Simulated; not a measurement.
# LaGaO3: muon and muonium states

Wanted: stable muon positions in LaGaO3, their energies and their couplings to electrons and nuclei. The muon is a hydrogen atom in the runs.

Main program and level: unnamed code; DFT, PBE, plane-wave PAW, PAW set soft_1, spin-polarised where the cell is neutral, scalar-relativistic.

In doubt: warnings of the run leave room for a lower electronic state (step 3), so energies may not be the lowest and differences between runs may mislead.

## Step 1: The structure

The cell holds 21 atoms: 4 La, 4 Ga, 12 O and 1 H. Cell: a = 6.778 Å, b = 6.778 Å, c = 6.778 Å, α = 70.5°, β = 109.5°, γ = 70.5°. It derives from LaGaO3. Nearest the centre at fractional (-0.003, 0.249, 0.241): H21 at 0.00 Å, O18 at 1.91 Å, O11 at 1.93 Å, La4 at 1.94 Å, La1 at 1.98 Å, O9 at 1.99 Å, O17 at 2.01 Å, Ga8 at 2.71 Å. The cell carries charge +1.

## Step 2: Start at (-0.003, 0.249, 0.241), cell charge +1

The muon is put into a void, 1.91 Å from the nearest atom. The cell has one electron fewer, as for a bare positive muon.

Input file input.yaml:

```yaml
crystal:
  lattice:
    - [-3.913456, 3.913456, -3.913456]
    - [-3.913456, -3.913456, -3.913456]
    - [-3.913456, -3.913456, 3.913456]
  atoms:
    - { symbol: La, position: [0.0, 0.0, 0.5] }
    - { symbol: La, position: [0.5, 0.0, 0.0] }
    - { symbol: La, position: [0.5, 0.5, 0.5] }
    - { symbol: La, position: [0.0, 0.5, 0.0] }
    - { symbol: Ga, position: [0.0, 0.5, 0.5] }
    - { symbol: Ga, position: [0.5, 0.5, 0.0] }
    - { symbol: Ga, position: [0.5, 0.0, 0.5] }
    - { symbol: Ga, position: [0.0, 0.0, 0.0] }
    - { symbol: O, position: [0.75, 0.5, 0.25] }
    - { symbol: O, position: [0.25, 0.5, 0.75] }
    - { symbol: O, position: [0.25, 0.0, 0.25] }
    - { symbol: O, position: [0.75, 0.0, 0.75] }
    - { symbol: O, position: [0.0, 0.25, 0.75] }
    - { symbol: O, position: [0.5, 0.25, 0.25] }
    - { symbol: O, position: [0.5, 0.75, 0.75] }
    - { symbol: O, position: [0.0, 0.75, 0.25] }
    - { symbol: O, position: [0.25, 0.25, 0.5] }
    - { symbol: O, position: [0.75, 0.25, 0.0] }
    - { symbol: O, position: [0.75, 0.75, 0.5] }
    - { symbol: O, position: [0.25, 0.75, 0.0] }
    - { symbol: H, position: [-0.00256, 0.24872, 0.24106] }
total_charge: 1
kpoints:
  mp_grid: { grid: [2, 2, 2] }
scf:
  lower_state_search: "off"
  occupations: { method: fermi_dirac, width: 0.02 }
hamiltonian:
  xc: pbe
  pseudopotentials: { kind: paw, paw: { folder: soft_1 } }
output:
  forces: true
# [... lines on directions and stored grids left out ...]
relax:
  f_tol: 0.03
  max_steps: 35
```

Run with:

```
dft run input.yaml --threads 4 --pin off --max-ram 8192MiB --backend cpu --events-out ev --progress --plain --runs-dir out
```

Numbers of over 12 decimals in the logs are rounded to 6 here.

The log of the run:

```text
Engine: dft, aarch64-unknown-linux-gnu
Pseudopotentials: kind: paw
Pseudopotential: La, paw, valence charge 11, recommended cutoff 420 eV (normal), soft_1/La.paw
Pseudopotential: Ga, paw, valence charge 13, recommended cutoff 420 eV (normal), soft_1/Ga.paw
Pseudopotential: O, paw, valence charge 6, recommended cutoff 420 eV (normal), soft_1/O.paw
Pseudopotential: H, paw, valence charge 1, recommended cutoff 420 eV (normal), soft_1/H.paw
Functional definition: PBE
  parameter kappa = 0.804
  parameter beta = 0.066725
  exchange = pbe_x(kappa = kappa, mu = beta*pi^2/3)
  correlation = pbe_c(beta = beta)
Crystal: 21 atoms, lattice volume = 239.740 Å³
Basis set: ecut = 420 eV, 4729 PW (Γ), exchange–correlation on 96×96×96 points (8 copies of the dense FFT grid, shifted against one another)
Bands: 105, of which v1, the nominal top of the filled ones, is band 84 counted from 1 (83 counted from 0)
Symmetry: 1 space group operations
Space group: P1 (ITA 1), of the structure as read, at distance tolerance 6.2e-5 Å
k-points: 8
Non-local potential: La, projectors of the file, l = 0: 3, l = 1: 2, l = 2: 2, l = 3: 3
Non-local potential: Ga, projectors of the file, l = 0: 2, l = 1: 2, l = 2: 3, l = 3: 1
Non-local potential: O, projectors of the file, l = 0: 2, l = 1: 2, l = 2: 1
Non-local potential: H, projectors of the file, l = 0: 2, l = 1: 1
PAW form: soft (Blöchl's): semilocal exchange-correlation on the pseudo side does not see the compensation charge
PAW one-centre angular grid: La, 590 points (default); XC on 64 Gauss nodes
PAW one-centre angular grid: Ga, 590 points (default); XC on 64 Gauss nodes
PAW one-centre angular grid: O, 110 points (default); XC on 64 Gauss nodes
PAW one-centre angular grid: H, 110 points (default); XC on 64 Gauss nodes
Initial density: superposition of atomic densities (chi_scale 0.1, normalization cell, long waves kept (reshape's long-wave potential 0.00 eV rms))
Initial wavefunctions: pseudopotential atomic-orbital guess
Functional: x = pbe(κ = 0.804, μ = 0.219515), c = pbe(β = 0.066725)
SCF iter   1: F=—  HF=-46991.524474 eV  |F-HF|=—  |Δ(HF+E_count)|=         —  Δρ=8.88e-2  dr2=9.54e0  ethr=3.10e-3  ⟨swp⟩=4.6  Hψ=3122  notcnv=0
preconditioner: auto → Resta (q_TF=auto, 2.571 Å⁻¹)  ε∞=7.4  [insulator: Δε(μ)=0.546 eV  Ē_g=11.949 eV  σ=0.020 eV  W_gap=0.62  n_scr=78 (ndim 8)  ℏωp=30.3 eV  f_vac=0.000  D(μ)=9.48/eV (n_scr^D=78)  ε∞_Penn≈7.4]
SCF iter   2: F=—  HF=-46989.679802 eV  |F-HF|=—  |Δ(HF+E_count)|=    1.84e0  Δρ=4.18e-2  dr2=2.29e0  ethr=3.10e-3  ⟨swp⟩=2.4  Hψ=1518  notcnv=0  defer=79
SCF iter   3: F=—  HF=-46989.205772 eV  |F-HF|=—  |Δ(HF+E_count)|=   4.74e-1  Δρ=1.43e-2  dr2=3.11e-1  ethr=1.36e-3  ⟨swp⟩=3.9  Hψ=2533  notcnv=0  defer=104
[...]
relax step  18: F+E_penalty+E_count = -46993.19728239 eV  Δ(F+E_penalty+E_count) = -2.841e-4 eV  max|allowed force component| = 1.428e-2 eV/Å  Δτ_max = 0.0097 Å  (7 SCF iters, accepted)
NSCF: frozen V_eff on 8 k-points
[...]
SCF converged after 7 iterations
Free energy (F): -46993.197282 eV
Harris-Foulkes:  -46993.197282 eV  (|F-HF|=2.82e-9)
Internal energy: -46993.197282 eV  (E = F + TS)
E sigma→0 (E₀):  -46993.197282 eV
Fermi energy:    12.701931 eV
[...]
--- Forces (eV/Å), atoms counted from 1 ---
  atom   1  La     0.00418511     0.00006274    -0.00308435
  atom   2  La     0.00085084     0.00105036     0.00315859
  atom   3  La     0.00200871    -0.00064917     0.00330597
  atom   4  La    -0.00556933    -0.00251169     0.00029628
  atom   5  Ga     0.00153300     0.00167390    -0.00346898
  atom   6  Ga    -0.00273391    -0.00699820     0.00099341
  atom   7  Ga    -0.00123130    -0.00187294    -0.00433663
  atom   8  Ga    -0.00312055     0.00394594     0.00243195
[...]
atom  18  O      0.00007710     0.00102584    -0.00465809
  atom  19  O      0.00321487    -0.00034815     0.00792173
  atom  20  O     -0.01428632     0.00111237    -0.00182690
  atom  21  H      0.00438958     0.00091634     0.00595937
  max |Σ_I F_I| component: 5.74e-5 eV/Å
--- Band table (eV; the first three rows and the last of 8) ---
  k-point 0: bands = [... 80 lower, 10.8220, 10.8346, 10.8577, 10.9653, 14.3194, 15.1789, 15.4325, 15.5026, ... 17 higher]
  k-point 1: bands = [... 80 lower, 10.5234, 10.7985, 10.9119, 10.9724, 15.4272, 15.4632, 15.4756, 15.5844, ... 17 higher]
  k-point 2: bands = [... 80 lower, 10.5711, 10.6525, 10.8213, 10.9177, 15.4352, 15.5066, 15.5145, 15.5706, ... 17 higher]
  k-point 7: bands = [... 80 lower, 10.7715, 10.8626, 10.9780, 11.0044, 15.4979, 15.5151, 15.5752, 15.5829, ... 17 higher]
--- Relaxed structure (18 steps of the walk, 16 accepted, 0 SCFs on fresh bases) ---
  F+E_penalty+E_count = -46993.19728239 eV   max|allowed force component| = 1.428e-2 eV/Å
  atoms:
    - { symbol: La, position: [0.031704, 0.00097524, 0.542468] }
    - { symbol: La, position: [0.555189, -0.045375, 0.014703] }
    - { symbol: La, position: [0.505506, 0.502936, 0.506881] }
    - { symbol: La, position: [0.014315, 0.507610, -0.00536796] }
    - { symbol: Ga, position: [0.012044, 0.496735, 0.510759] }
    - { symbol: Ga, position: [0.497376, 0.504333, 0.00890321] }
    - { symbol: Ga, position: [0.500752, 0.00555708, 0.496733] }
    - { symbol: Ga, position: [0.024744, -0.012633, 0.00707066] }
    - { symbol: O, position: [0.797208, 0.459844, 0.249114] }
    - { symbol: O, position: [0.212406, 0.554050, 0.747727] }
    - { symbol: O, position: [0.184400, 0.057721, 0.251995] }
    - { symbol: O, position: [0.793050, -0.035565, 0.758584] }
    - { symbol: O, position: [-0.037886, 0.280586, 0.746306] }
    - { symbol: O, position: [0.469398, 0.289748, 0.259237] }
    - { symbol: O, position: [0.523743, 0.729223, 0.751412] }
    - { symbol: O, position: [0.029483, 0.723360, 0.249005] }
    - { symbol: O, position: [0.296979, 0.219305, 0.581616] }
    - { symbol: O, position: [0.717086, 0.234706, -0.00504337] }
    - { symbol: O, position: [0.707180, 0.770873, 0.442714] }
    - { symbol: O, position: [0.300492, 0.778049, 0.020762] }
    - { symbol: H, position: [-0.137730, 0.226683, 0.105483] }
```

The job ended after 73 s (4 threads of Arm Neoverse V1, shared host; peak memory 0.98 GiB).

Step by step:

```
step  energy less that of the first step (eV)  largest force component (eV/Å)
   1                                   0.0000                          3.5930
   2                                  -0.8519                          0.7901
   3                                  -1.2222                          1.6949
   4                                  -1.8535                          2.5967
   5                                  -2.7241                          2.6831
   6                                  -3.1339                          2.7046
   7                                  -3.3316                          0.5687
   8                                  -3.4965                          0.6279
   9                                  -3.6668                          0.8790
  10                                  -3.8782                          0.7840
  11                                  -4.0033                          1.1843
  12                                  -4.0681                          0.1619
  13                                  -4.0815                          0.1543
  14                                  -4.1110                          0.0750
  15                                  -4.0600                          0.4069
  16                                  -4.1144                          0.0439
  17                                  -4.1142                          0.0363
  18                                  -4.1146                          0.0143
```

Relaxation steps 15, 17 were tried and not accepted.

The atoms that moved most (Å):

```
atom      dx      dy      dz  length
 H21   1.146   0.088   0.085   1.152
 O11   0.023  -0.490   0.039   0.492
 O17  -0.383  -0.015   0.256   0.461
 O20  -0.389   0.007  -0.226   0.450
 O10  -0.056  -0.350  -0.073   0.362
 La2  -0.096   0.336   0.019   0.350
  O9  -0.024   0.345  -0.031   0.348
 O19   0.310  -0.025  -0.138   0.340
```

Final coordinates:

```xyz
21
Lattice="-3.9135 3.9135 -3.9135 -3.9135 -3.9135 -3.9135 -3.9135 -3.9135 3.9135" Properties=species:S:1:pos:R:3 pbc="T T T"
La   -2.2508   -2.0027    1.9950
La   -2.0527    2.2927   -1.9376
La   -5.9302   -1.9736   -1.9628
La   -2.0215   -1.9095   -2.0635
Ga   -3.9899   -3.8956    0.0077
Ga   -3.9550   -0.0621   -3.8853
Ga   -3.9254   -0.0060   -0.0375
Ga   -0.0751    0.1186   -0.0197
O    -5.8943    0.3454   -3.9445
O    -5.9257   -4.2632   -0.0733
O    -1.9337   -0.4904    0.0386
O    -5.9331    0.2741    0.0043
O    -3.8704   -4.1670    1.9708
O    -3.9854   -0.3115   -1.9564
O    -7.8440   -3.7448   -1.9628
O    -3.9207   -3.6899   -1.9717
O    -4.2966   -1.9722    0.2557
O    -3.7051    1.9075   -3.7445
O    -7.5168   -1.9818   -4.0518
O    -4.3021   -1.9501   -4.1396
H    -0.7609   -1.8389    0.0647
```

Nearest to the muon at the end: O 0.99 Å, O 1.79 Å, Ga 2.08 Å, O 2.12 Å, Ga 2.25 Å, La 2.44 Å. The second moment of the nuclear dipoles gives a zero-field width Δ of 0.194 μs⁻¹.

## Step 3: Start at (-0.003, 0.249, 0.241), neutral cell

The muon is put into a void, 1.91 Å from the nearest atom. The cell keeps the electron, as for muonium.

Edit input.yaml of step 2 so:

```diff
@@ -26,4 +26,5 @@
     - { symbol: O, position: [0.25, 0.75, 0.0] }
-    - { symbol: H, position: [-0.00256, 0.24872, 0.24106] }
-total_charge: 1
+    - { symbol: H, position: [-0.00256, 0.24872, 0.24106], spin: 0.8 }
+magnetization:
+  spin_polarized: true
 kpoints:
```

The log of the run:

```text
[...]
Crystal: 21 atoms, lattice volume = 239.740 Å³
Basis set: ecut = 420 eV, 4729 PW (Γ), exchange–correlation on 96×96×96 points (8 copies of the dense FFT grid, shifted against one another)
Bands: 106, of which v1, the nominal top of the filled ones, is band 85 counted from 1 (84 counted from 0)
Symmetry: 1 space group operations
[...]
k-points: 8
[...]
Starting moments: Σ|m| = 0.8 μB on 1 of 21 sites
[...]
SCF iter   1: F=—  HF=-46978.812162 eV  |F-HF|=—  |Δ(HF+E_count)|=         —  Δρ=4.10e-2 (↑3.92e-2 ↓4.10e-2)  dr2=9.71e0  dr2_m=5.38e-2  M=0.825 μB ∫|m|=0.828 μB  β_m=0.30  ethr=3.10e-3  ⟨swp⟩=4.9  Hψ=6279  notcnv=0
[...]
spin=Collinear: Kerker preconditioning applied to the charge; magnetization (m = ρ↑ − ρ↓) channel mixes plain (no charge-response kernel on spin).
[...]
- { symbol: La, position: [0.00968418, 0.496758, 0.012571] }
    - { symbol: Ga, position: [0.00365954, 0.496107, 0.499847] }
    - { symbol: Ga, position: [0.507116, 0.501141, 0.00611613] }
    - { symbol: Ga, position: [0.496325, 0.00346031, 0.499850] }
    - { symbol: Ga, position: [0.00761041, 0.000647156, 0.00609472] }
    - { symbol: O, position: [0.731694, 0.567515, 0.207468] }
    - { symbol: O, position: [0.249128, 0.469216, 0.788865] }
    - { symbol: O, position: [0.275350, 0.023847, 0.207484] }
    - { symbol: O, position: [0.758449, -0.040125, 0.788880] }
    - { symbol: O, position: [0.000954311, 0.219734, 0.715599] }
    - { symbol: O, position: [0.570740, 0.220530, 0.282851] }
    - { symbol: O, position: [0.435696, 0.784962, 0.715568] }
    - { symbol: O, position: [0.00379083, 0.787507, 0.282869] }
    - { symbol: O, position: [0.268331, 0.295243, 0.472724] }
    - { symbol: O, position: [0.732843, 0.292654, -0.060185] }
    - { symbol: O, position: [0.760967, 0.714032, 0.546561] }
    - { symbol: O, position: [0.248080, 0.712496, 0.035212] }
    - { symbol: H, position: [-0.077856, 0.221455, 0.200345] }
[key lines of the parts left out:]
SCF converged after 8 iterations
Magnetization: 1.0000 μB (85.0000 up, 84.0000 down)
Free energy (F): -46978.264308 eV
Fermi energy:    12.824132 eV
```

Run time: 3.9 min. Hardware: 4 threads; peak memory 1.7 GiB; 15 min of CPU time.

The steps of the relaxation:

```
step  energy less that of the first step (eV)  largest force component (eV/Å)
   1                                   0.0000                          1.7700
   2                                  -0.1276                          1.1161
   3                                  -0.2732                          0.3448
   4                                  -0.3413                          0.3119
   5                                  -0.4804                          0.2282
   6                                  -0.5019                          0.2619
   7                                  -0.5513                          0.1153
   8                                  -0.5629                          0.2423
   9                                  -0.7228                          0.8298
  10                                  -0.5798                          0.9496
  11                                  -0.9237                          0.2718
  12                                  -1.0732                          0.2075
  13                                  -1.1488                          0.2064
  14                                  -1.1507                          0.2879
  15                                  -1.1564                          0.0537
  16                                  -1.1564                          0.0540
  17                                  -1.1600                          0.0173
```

Relaxation step 10 was tried and not accepted.

The atoms that moved most (Å):

```
atom      dx      dy      dz  length
 H21   0.561  -0.029   0.242   0.611
 La1  -0.032   0.001   0.420   0.421
 O11  -0.026   0.172  -0.359   0.399
  O9  -0.026  -0.169  -0.359   0.398
 O14  -0.290   0.264  -0.033   0.393
 O16  -0.290  -0.261  -0.033   0.391
 O17  -0.142   0.001  -0.356   0.383
 O18   0.136   0.001  -0.335   0.362
```

Final coordinates:

```
La Ga O H
1.0
    -3.91346    3.91346   -3.91346
    -3.91346   -3.91346   -3.91346
    -3.91346   -3.91346    3.91346
La Ga O H
4 4 12 1
Direct
  0.00428 0.94621 0.55771
  0.50656 0.01694 0.98926
  0.50404 0.51838 0.48536
  0.00968 0.49676 0.01257
  0.00366 0.49611 0.49985
  0.50712 0.50114 0.00612
  0.49632 0.00346 0.49985
  0.00761 0.00065 0.00609
  0.73169 0.56752 0.20747
  0.24913 0.46922 0.78887
  0.27535 0.02385 0.20748
  0.75845 0.95988 0.78888
  0.00095 0.21973 0.71560
  0.57074 0.22053 0.28285
  0.43570 0.78496 0.71557
  0.00379 0.78751 0.28287
  0.26833 0.29524 0.47272
  0.73284 0.29265 0.93982
  0.76097 0.71403 0.54656
  0.24808 0.71250 0.03521
  0.92214 0.22145 0.20035
```

Nearest to the muon at the end: O 1.58 Å, La 2.25 Å, La 2.26 Å, O 2.30 Å, O 2.30 Å, Ga 2.36 Å. The cell's moment is 1.00 μB; no contact coupling was obtained.

## Step 4: Start at (0.660, 0.578, 0.069), cell charge +1

The muon is put 1.00 Å from its nearest atom, a rough guess at a bonding site. The cell has one electron fewer, as for a bare positive muon.

Edit input.yaml of step 3 so:

```diff
@@ -26,5 +26,4 @@
     - { symbol: O, position: [0.25, 0.75, 0.0] }
-    - { symbol: H, position: [-0.00256, 0.24872, 0.24106], spin: 0.8 }
-magnetization:
-  spin_polarized: true
+    - { symbol: H, position: [0.65966, 0.57757, 0.06931] }
+total_charge: 1
 kpoints:
@@ -39,3 +38,2 @@
   forces: true
-# [... lines on directions and stored grids left out ...]
 relax:
```

The log of the run:

```text
[...]
Crystal: 21 atoms, lattice volume = 239.740 Å³
Basis set: ecut = 420 eV, 4729 PW (Γ), exchange–correlation on 96×96×96 points (8 copies of the dense FFT grid, shifted against one another)
Bands: 105, of which v1, the nominal top of the filled ones, is band 84 counted from 1 (83 counted from 0)
Symmetry: 1 space group operations
[...]
k-points: 8
[...]
SCF iter   1: F=—  HF=-46992.486620 eV  |F-HF|=—  |Δ(HF+E_count)|=         —  Δρ=8.70e-2  dr2=8.40e0  ethr=3.10e-3  ⟨swp⟩=4.5  Hψ=3117  notcnv=0
[...]
SCF iter   9: F=-46990.325782 eV  HF=-46990.325783 eV  |F-HF|=7.19e-7  |Δ(HF+E_count)|=   4.54e-6  Δρ=3.36e-5  dr2=2.51e-6  ethr=1.34e-8  ⟨swp⟩=5.0  Hψ=3036  notcnv=0
SCF 1 converged in 9 iterations: F = -46990.325782 eV  dr2 = 2.51e-6
[...]
- { symbol: La, position: [0.497533, 0.500285, 0.497586] }
    - { symbol: La, position: [0.00659676, 0.524789, -0.028618] }
    - { symbol: Ga, position: [0.00764337, 0.493742, 0.505862] }
    - { symbol: Ga, position: [0.478115, 0.504187, -0.021795] }
    - { symbol: Ga, position: [0.492005, -0.00163246, 0.502418] }
    - { symbol: Ga, position: [-0.00531661, 0.00077639, -0.0089431] }
    - { symbol: O, position: [0.773797, 0.443565, 0.286464] }
    - { symbol: O, position: [0.216259, 0.570919, 0.702263] }
    - { symbol: O, position: [0.231903, -0.030451, 0.296191] }
    - { symbol: O, position: [0.780508, 0.00861739, 0.705929] }
    - { symbol: O, position: [0.031317, 0.258536, 0.790875] }
    - { symbol: O, position: [0.461199, 0.249693, 0.210030] }
    - { symbol: O, position: [0.563771, 0.734025, 0.819098] }
    - { symbol: O, position: [-0.052085, 0.748906, 0.205899] }
    - { symbol: O, position: [0.285922, 0.251083, 0.533924] }
    - { symbol: O, position: [0.715453, 0.244882, -0.026432] }
    - { symbol: O, position: [0.723798, 0.744874, 0.479676] }
    - { symbol: O, position: [0.280109, 0.734767, 0.040944] }
    - { symbol: H, position: [0.739197, 0.580343, 0.141065] }
[key lines of the parts left out:]
SCF converged after 2 iterations
Free energy (F): -46993.197326 eV
Fermi energy:    12.700135 eV
```

The job ended after 53 s (4 threads; peak memory 0.97 GiB; 3.4 min of CPU time).

Step by step:

```
step  energy less that of the first step (eV)  largest force component (eV/Å)
   1                                   0.0000                          9.1293
   2                                  -1.1338                          3.6480
   3                                  -1.8528                          1.5641
   4                                  -2.1480                          0.6258
   5                                  -2.3028                          0.5100
   6                                  -2.5239                          0.7132
   7                                  -2.8006                          1.0619
   8                                  -2.8311                          0.2940
   9                                  -2.8435                          0.2101
  10                                  -2.8418                          0.3843
  11                                  -2.8683                          0.0399
  12                                  -2.8539                          0.3037
  13                                  -2.8707                          0.0693
  14                                  -2.8711                          0.0472
  15                                  -2.8715                          0.0117
  16                                  -2.8715                          0.0120
```

Relaxation steps 10, 12 were tried and not accepted.

The atoms that moved most (Å):

```
atom      dx      dy      dz  length
 H21  -0.603   0.020  -0.041   0.605
 O15  -0.457   0.042   0.083   0.467
 O12   0.019   0.258  -0.326   0.416
 O10   0.041  -0.223  -0.332   0.402
 O11   0.009  -0.132   0.371   0.394
 O16   0.381  -0.027   0.036   0.383
 La1   0.370   0.023  -0.038   0.373
 O13  -0.316  -0.071   0.004   0.324
```

Nearest to the muon at the end: O 0.99 Å, O 1.79 Å, Ga 2.07 Å, O 2.12 Å, Ga 2.26 Å, La 2.44 Å. The second moment of the nuclear dipoles gives a zero-field width Δ of 0.194 μs⁻¹.

[end of part 1 of 2]

[Logs are printed without paths, hosts, clocks, repeated set-up lines and the standing remarks that a program may print on its own settings, such as how far it seeks lower states.]

[Hosts, paths, dates, database ids (printed as entryN), source tags and the programs' standing remarks are cut or masked in the printed files.]
